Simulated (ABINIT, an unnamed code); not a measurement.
## How the form of the self-energy moves the gap of TlCl (Pm-3m)

Aim: compare treatments of exchange, screening and correlation for the gap of TlCl (Pm-3m).

Calculated with ABINIT 10.8.3; PBE and many-body steps on it, plane waves.

This is a report of a sequence of runs, with most program output left out.

The database entry behind the starting cell differs from later determinations by our own check (0.1 to 0.3 % short, probably kX units), so it need not match the best structure at ambient conditions.

**1. The structure**

It takes space group Pm-3m (No. 221, cubic). The conventional cell has a = 3.834 Å, b = 3.834 Å, c = 3.834 Å, α = 90.00°, β = 90.00°, γ = 90.00°. Tl has 8 Cl at 3.32 Å nearest. Nearest to Cl lie 8 Tl at 3.32 Å. Farther neighbours and most contacts between anions are not listed.

Coordinates:

```cif
data_structure
_symmetry_space_group_name_H-M 'Pm-3m'
_symmetry_Int_Tables_number 221
_cell_length_a 3.8340
_cell_length_b 3.8340
_cell_length_c 3.8340
_cell_angle_alpha 90.000
_cell_angle_beta 90.000
_cell_angle_gamma 90.000
_cell_volume 56.36
loop_
_atom_site_label
_atom_site_type_symbol
_atom_site_symmetry_multiplicity
_atom_site_Wyckoff_symbol
_atom_site_fract_x
_atom_site_fract_y
_atom_site_fract_z
_atom_site_occupancy
Tl1 Tl 1 a 0.00000 0.00000 0.00000 1
Cl1 Cl 1 b 0.50000 0.50000 0.50000 1
```

The cell and positions come from the Crystallography Open Database and are kept as given unless a step says otherwise. Spin-orbit coupling is left out unless a step names it.

**2. Empty states on the mesh, 4×4×4 mesh, 190 bands**

This step: ABINIT 10.8.3; DFT, PBE, plane waves, norm-conserving pseudopotentials.

The sums over transitions need many empty states on a uniform mesh; this step solves for them.

Contents of run.abi:

```
acell 3*1.0 Angstrom
rprim 
  3.834000000000 0.000000000000 0.000000000000
  0.000000000000 3.834000000000 0.000000000000
  0.000000000000 0.000000000000 3.834000000000
ntypat 2
znucl 81 17
natom 2
typat 1 2
xred 
  0.000000000000 0.000000000000 0.000000000000
  0.500000000000 0.500000000000 0.500000000000
pp_dirpath "pseudos"
pseudos "Tl.upf, Cl.upf"
ecut 34
ngkpt 4 4 4
nshiftk 1
shiftk 0 0 0
kptopt 1
chksymbreak 0
irdden 1
istwfk *1
nband 190
prtvol 0
optdriver 6
gwr_task "HDIAGO"
paral_kgb 0
occopt 1
indata_prefix "in"
outdata_prefix "out"
tmpdata_prefix "tmp"
```

Launch:

```console
OMP_NUM_THREADS=1 mpirun -n 4 abinit run.abi > log
```

It took 1.7 min on 4 MPI ranks of Arm Neoverse V1, shared host; peak memory 3 GiB; 6.7 min of CPU time.

Numbers from this step:

```yaml
gap: 2.082 eV
k_of_the_valence_top: 0.5, 0, 0
k_of_the_conduction_bottom: 0.5, 0, 0
least_direct_gap: 2.082 eV
k_points_computed: 10
lowest_point_of_the_top_converged_band_above_the_valence_top: 111.2298 eV
```

On this mesh the gap is 2.082 eV.

The density comes from a self-consistent run that is not shown.

**3. Screening, 4×4×4 mesh, 82 bands, screening to 141.5 eV**

The RPA dielectric matrix is built and inverted for each q.

This step: RPA screening on PBE, plane waves, norm-conserving pseudopotentials.

run.abi: that of step 2 with these lines changed.

```diff
@@ -20,10 +20,11 @@
 chksymbreak 0
-irdden 1
 istwfk *1
-nband 190
-prtvol 0
-optdriver 6
-gwr_task "HDIAGO"
-paral_kgb 0
 occopt 1
+irdwfk 1
+optdriver 3
+nband 82
+ecuteps 5.2
+inclvkb 2
+awtr 1
+symchi 1
 indata_prefix "in"
```

The job ended after 30 s (4 MPI ranks; peak memory 0.8 GiB; 2 min of CPU time).

Numbers from this step:

```
ε∞ with local fields, on this mesh, along the program's q direction : 5.509
the same without local fields                                       : 6.449
plasma frequency                                                    : 26.17 eV
plane waves in the screening matrix                                 : 203
```

Local fields lower ε∞ by 15 %. On a Γ-centred mesh this coarse the value itself is usually too large, while a short band sum pulls it down.

**4. G0W0, Godby-Needs plasmon pole**

The self-energy is evaluated for the states that the input lists, and the levels follow from it, in one-shot runs by the linearised quasiparticle equation.

This step: G0W0 on PBE, plane waves, norm-conserving pseudopotentials.

run.abi: that of step 3 with these lines changed.

```diff
@@ -23,8 +23,17 @@
 irdwfk 1
-optdriver 3
+optdriver 4
 nband 82
+gwcalctyp 0
+ecutsigx 34
+symsigma 1
+nkptgw 2
+kptgw 
+  0.5000000000 0.0000000000 0.0000000000
+  0.0000000000 0.0000000000 0.0000000000
+bdgw 
+  12 17
+  12 16
 ecuteps 5.2
-inclvkb 2
-awtr 1
-symchi 1
+irdscr 1
+ppmodel 1
 indata_prefix "in"
```

The job ended after 10 s (4 MPI ranks; peak memory 0.76 GiB; 41 s of CPU time).

This step gave:

```yaml
g0w0_gap_on_the_points_computed: 3.223 eV
starting_gap_on_the_mesh: 2.082 eV
k_of_the_valence_top: 0.5, 0, 0
k_of_the_conduction_bottom: 0.5, 0, 0
z_at_the_valence_top: 0.798
z_at_the_conduction_bottom: 0.834
least_direct_g0w0_gap_on_the_computed_points: 3.223 eV
```

The gap on the mesh goes from 2.08 eV to 3.22 eV, a correction of +1.14 eV.

**5. G0W0, Hybertsen-Louie plasmon pole**

run.abi: that of step 4 with these lines changed.

```diff
@@ -37,3 +37,3 @@
 irdscr 1
-ppmodel 1
+ppmodel 2
 indata_prefix "in"
```

It took 10 s on 4 MPI ranks; peak memory 0.74 GiB.

This step gave:

```
G0W0 gap on the points computed              : 3.318 eV
starting gap on the mesh                     : 2.082 eV
k of the valence top                         : 0.5, 0, 0
k of the conduction bottom                   : 0.5, 0, 0
Z at the valence top                         : 0.855
Z at the conduction bottom                   : 0.876
least direct G0W0 gap on the computed points : 3.318 eV
```

Against G0W0 in ABINIT (4×4×4 mesh, 82 bands, screening to 141.5 eV, Godby-Needs plasmon pole), the gap moves by +0.095 eV.

**6. G0W0, von der Linden-Horsch plasmon pole**

run.abi: that of step 5 with these lines changed.

```diff
@@ -37,3 +37,3 @@
 irdscr 1
-ppmodel 2
+ppmodel 3
 indata_prefix "in"
```

The job ended after 6 s (4 MPI ranks; peak memory 0.6 GiB; 24 s of CPU time).

Numbers from this step:

* G0W0 gap on the points computed: 3.238 eV
* starting gap on the mesh: 2.082 eV
* k of the valence top: 0.5, 0, 0
* k of the conduction bottom: 0.5, 0, 0
* least direct G0W0 gap on the computed points: 3.238 eV

Against G0W0 in ABINIT (4×4×4 mesh, 82 bands, screening to 141.5 eV, Godby-Needs plasmon pole), the gap moves by +0.015 eV.

**7. One-shot Hartree-Fock**

This step: one-shot Hartree-Fock on PBE, plane waves, norm-conserving pseudopotentials.

run.abi: that of step 6 with these lines changed.

```diff
@@ -24,4 +24,4 @@
 optdriver 4
-nband 82
-gwcalctyp 0
+nband 18
+gwcalctyp 5
 ecutsigx 34
@@ -35,5 +35,4 @@
   12 16
-ecuteps 5.2
-irdscr 1
-ppmodel 3
+ixc_sigma 40
+fftgw 31
 indata_prefix "in"
```

The job ended after 3.3 s (4 MPI ranks; peak memory 0.61 GiB).

This step gave:

- quasiparticle gap on the points computed: 8.345 eV
- starting gap on the mesh: 2.082 eV
- k of the valence top: 0.5, 0, 0
- k of the conduction bottom: 0.5, 0, 0
- least direct quasiparticle gap on the computed points: 8.345 eV

Against G0W0 in ABINIT (4×4×4 mesh, 82 bands, screening to 141.5 eV, Godby-Needs plasmon pole), the gap moves by +5.122 eV.

**8. The runs together**

Times are wall times on 4 MPI ranks of Arm Neoverse V1, shared host, good to a factor of about two. A run's time includes the screening step that it read.

```
                                     run   mesh  bands  screening cutoff (eV)  DFT gap (eV)  gap on the mesh (eV)  direct (eV)  ε∞ used   time
          G0W0, Godby-Needs plasmon pole  4×4×4     82                  141.5         2.082                 3.223        3.223     5.51   40 s
      G0W0, Hybertsen-Louie plasmon pole  4×4×4     82                  141.5         2.082                 3.318        3.318     5.51   40 s
G0W0, von der Linden-Horsch plasmon pole  4×4×4     82                  141.5         2.082                 3.238        3.238     5.51   36 s
                   one-shot Hartree-Fock  4×4×4      -                      -         2.082                 8.345        8.345        -  3.3 s
```

**9. Results**

```yaml
g0w0_godby_needs_plasmon_pole: 3.223 eV
g0w0_hybertsen_louie_plasmon_pole: 3.318 eV
g0w0_von_der_linden_horsch_plasmon_pole: 3.238 eV
one_shot_hartree_fock: 8.345 eV
known_limits: not at the basis limit; no spin-orbit coupling; coarse k mesh
```

In words: G0W0, Hybertsen-Louie plasmon pole: +0.095 eV against G0W0, Godby-Needs plasmon pole. G0W0, von der Linden-Horsch plasmon pole: +0.015 eV against G0W0, Godby-Needs plasmon pole. One-shot Hartree-Fock: +5.122 eV against G0W0, Godby-Needs plasmon pole. Bare exchange alone opens the gap to 8.35 eV; against G0W0, correlation takes back 5.12 eV. Bands and cutoff are finite, so the gap is not at the basis limit. The miss can reach some tenths of an eV and take either sign; the mesh is an error of its own. In the G0W0 runs levels were corrected at 2 k points alone, so a gap called «on the mesh» is the least over those, and an edge elsewhere would be missed. The 4×4×4 mesh is coarse for this cell, which bears on the long-range parts of exchange and screening. Where an edge is built on 6p states of lead, bismuth or thallium, scalar-relativistic gaps usually stand too wide, by a few tenths to over one eV. The many-body steps are scalar-relativistic: spin-orbit coupling is not in them.

[Paths, hosts, dates, memory and timing lines, banners, echoed tables and standing remarks are left out of the program output.]

[Logs are printed without paths, hosts, clocks, repeated set-up lines and the standing remarks that a program may print on its own settings, such as how far it seeks lower states.]

[Runs of the session that timed out or met a known fault of the program may be left out.]

[Hosts, paths, dates, database ids (printed as entryN), source tags and the programs' standing remarks are cut or masked in the printed files.]

[G0W0 gaps are taken among the corrected bands and points alone; a level outside them can change the order at an edge.]

[Where the unnamed code stands beside ABINIT at settings called matched, ABINIT's density can come from a denser mesh and the files from another edition; pairs whose starting gaps differed by over 0.03 eV were left out, so agreement reads better than it is.]
